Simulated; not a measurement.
# Electronic dielectric constant of rock-salt LiF under compression: three density rules and the volume dependence of the polarisability

## Problem

Lithium fluoride serves as a transparent window in high-pressure optical experiments. An interferometer looking through such a window measures an optical path, so its reading can be turned into a distance only if the change of refractive index with density is known. The usual rules take the polarisability of the material as fixed and let only the density change.

Consider rock-salt LiF at two volumes, the second reached by uniform scaling with the atoms at the same fractional positions. The data come from density-functional calculations with the PBE functional. The dielectric constants are electronic only, in the independent-particle approximation without local fields. Starting structures of one or more of the runs came from the Crystallography Open Database.

| quantity | symbol | value | unit | origin |
| --- | --- | --- | --- | --- |
| volume per formula unit, reference cell | $V_1$ | 16.34 | Å³ | from the cell |
| electronic dielectric constant there, mean of the principal values (independent particles, no local fields) | $\varepsilon_1$ | 2.086 | – | computed [1] |
| volume per formula unit, scaled cell | $V_2$ | 15.36 | Å³ | from the cell |
| computed constant at the second volume, used only to infer the change of polarisability | $\varepsilon_2$ | 2.105 | – | computed [1] |
| least direct gap at the first volume | $E_{g,1}$ | 9.09 | eV | computed [1] |
| least direct gap at the second volume | $E_{g,2}$ | 9.66 | eV | computed [1] |

[1] Computed: unnamed code, DFT, PBE, plane-wave PAW, default files, scalar-relativistic, independent-particle optical response without local fields.

1. Derive the relation between $\varepsilon$, the polarisability $\alpha$ per formula unit and the volume $V$ per formula unit, with and without the Lorentz local field.
2. With $\alpha$ fixed, predict $\varepsilon$ at $V_2$ from $\varepsilon_1$ by the Lorentz-Lorenz, Drude and Gladstone-Dale rules.
3. Let $\alpha\propto V^{\Lambda}$. Find $\Lambda$ from the two computed constants.
4. Use the two gaps to judge what lies behind the value of $\Lambda$.

## Solution

### From the dipole to the dielectric constant

In Gaussian units each formula unit carries a dipole $\alpha E_{loc}$, so

$$P=\frac{\alpha}{V}E_{loc},\qquad E_{loc}=E+bP .$$

To find $b$, cut a sphere around an ion. The polarised medium outside leaves a surface charge on the sphere, whose field at the centre is

$$\int P\cos^2\theta\,d\Omega=2\pi P\int_0^{\pi}\cos^2\theta\,\sin\theta\,d\theta=\frac{4\pi}{3}P .$$

The dipoles inside, taken as points along $z$, contribute in proportion to $\sum(3z^2-r^2)/r^5$. Around either ion of the rock-salt lattice the axes $x$, $y$ and $z$ are equivalent, so this sum vanishes. Both ions therefore feel the same field, $b=4\pi/3$, and $\alpha$ is the sum of their polarisabilities. If the charge is so spread out that the point-dipole picture fails altogether, the opposite limit is $b=0$.

Since $\varepsilon E=E+4\pi P$, we have $P=(\varepsilon-1)E/4\pi$. Inserting this gives

$$\frac{V}{\alpha}=\frac{E}{P}+b=\frac{4\pi}{\varepsilon-1}+b .$$

The two choices of $b$ lead to

$$\alpha=\frac{3V}{4\pi}\,\frac{\varepsilon-1}{\varepsilon+2}\quad(b=4\pi/3),\qquad \alpha=\frac{V(\varepsilon-1)}{4\pi}\quad(b=0).$$

With $\alpha$ fixed, these are the Lorentz-Lorenz rule and the Drude form. The Gladstone-Dale rule, that $V(n-1)$ is constant with $n=\sqrt{\varepsilon}$, is empirical. For small $\varepsilon-1$ all three reduce to $\varepsilon-1\propto 1/V$, because $(\varepsilon-1)/(\varepsilon+2)\approx(\varepsilon-1)/3$ and $n-1\approx(\varepsilon-1)/2$. All three make $\varepsilon$ rise under compression.

### Predictions with a fixed polarisability

The ratio of densities is

$$\frac{\rho_2}{\rho_1}=\frac{V_1}{V_2}=\frac{16.34}{15.36}=1.064 .$$

For Lorentz-Lorenz, the Clausius-Mossotti factor $x=(\varepsilon-1)/(\varepsilon+2)$ scales with the density:

$$x_1=\frac{2.086-1}{2.086+2}=0.2658,\qquad x_2=0.2658\times1.064=0.2828,$$

$$\varepsilon_{LL}=\frac{1+2x_2}{1-x_2}=\frac{1+2\times0.2828}{1-0.2828}=2.183 .$$

The Drude form gives

$$\varepsilon_D=1+(2.086-1)\times1.064=2.156 .$$

For Gladstone-Dale, $\sqrt{2.086}-1=0.4443$, which becomes $0.4443\times1.064=0.4727$, so

$$\varepsilon_{GD}=(1+0.4727)^2=2.169 .$$

### The polarisability implied by the calculation

The Lorentz-Lorenz relation is now used in reverse, with the computed constant at each volume:

$$\alpha_1=\frac{3\times16.34\times0.2658}{4\pi}=1.037\ \text{Å}^3,$$

$$\alpha_2=\frac{3\times15.36}{4\pi}\times\frac{2.105-1}{2.105+2}=0.9871\ \text{Å}^3 .$$

The exponent follows from

$$\Lambda=\frac{\ln(\alpha_2/\alpha_1)}{\ln(V_2/V_1)}=\frac{\ln(0.9871/1.037)}{\ln(15.36/16.34)}=\frac{-0.04932}{-0.06185}=0.80 .$$

A fixed dipole has $\Lambda=0$. At $\Lambda=1$ the ratio $\alpha/V$, and with it $\varepsilon$, would not change at all.

| quantity | model | reference value | unit | model less reference |
| --- | --- | --- | --- | --- |
| Lorentz-Lorenz, against the calculation at the second volume | 2.183 | 2.105 (a) | – | +0.078 (+3.7 %) |
| Drude form, against the calculation at the second volume | 2.156 | 2.105 (a) | – | +0.051 (+2.4 %) |
| Gladstone-Dale, against the calculation at the second volume | 2.169 | 2.105 (a) | – | +0.064 (+3.0 %) |

(a) Full calculation, as in [1].

Misses of a few per cent in $\varepsilon$ flatter the rules, because all three start from the computed $\varepsilon_1$. The fair test is the change. The calculation gives a rise of 0.019, while the rules give 0.070 (Drude), 0.083 (Gladstone-Dale) and 0.097 (Lorentz-Lorenz), about four to five times too much.

### Local field or changing ions?

The reference contains no local fields, so the Drude form is its proper counterpart. Of the Lorentz-Lorenz excess of 0.078, the part 0.027 is the difference between the two rules and comes from the Lorentz field. The remaining 0.051 is the error of holding $\alpha$ fixed.

For the same reason $\Lambda=0.80$ describes an effective polarisability. Differentiating the two relations with $\alpha\propto V^{\Lambda}$, and writing $\Lambda_0$ for the exponent at $b=0$, gives

$$\frac{d\varepsilon}{d\ln\rho}=(1-\Lambda)\frac{(\varepsilon-1)(\varepsilon+2)}{3}=(1-\Lambda_0)(\varepsilon-1).$$

Hence $1-\Lambda_0=(1-\Lambda)(\varepsilon+2)/3$, and $\Lambda_0$ is about 0.7. The choice of local field does not alter the finding that the polarisability shrinks almost as fast as the volume.

### What the gaps show

Treat the $N$ valence electrons per formula unit as oscillators of energy $E_P=\hbar\omega$, as in Penn's picture. A static field displaces each by $eE/m\omega^2$, so

$$\varepsilon-1=\frac{4\pi Ne^2}{Vm\omega^2}\propto\frac{1}{V E_P^2},$$

and the polarisability at $b=0$ goes as $E_P^{-2}$. An exponent $\Lambda_0$ of about 0.7 then requires the average gap to widen by about 2 % in this compression.

The least direct gap widens from 9.09 to 9.66 eV, which is about 6 %, or roughly as $V^{-1}$. If every transition followed it, $\alpha$ would go as $V^2$ and $\varepsilon$ would fall. The least gap thus has the right sign but overstates the effect: the response is a sum over transitions from the whole valence band to many higher states, and their average moves less.

### What the miss says about LiF

Most of the electronic response of LiF belongs to the fluoride ion, whose outer electrons are held in place partly by the surrounding lattice. Compression confines them and makes them harder to displace. This offsets most of the gain from packing more ions into the same space, so the computed index of a compressed LiF window rises only weakly. A rule with a fixed polarisability gets the sign right but is unsuitable for correcting an interferometer reading.

The size of $\Lambda$ is less certain than the trend. PBE gaps in wide-gap ionic crystals are typically too small by about a third. If the missing part of the gap hardly depends on volume, the true relative widening is smaller than computed; $\Lambda$ would then be lower, and the fixed-polarisability rules would overstate the relative rise of $\varepsilon-1$ somewhat less.

Wall times in the study that this comes from, which may hold more runs than are used here (SCF and optical response, PBE, LiF, 2 atoms, k-mesh 10×10×10, cutoff 420 eV, dense mesh 12×12×12): 2 runs, 1.2 to 1.3 s each, on 4 threads of Intel Xeon 6975P-C (Granite Rapids), shared host.
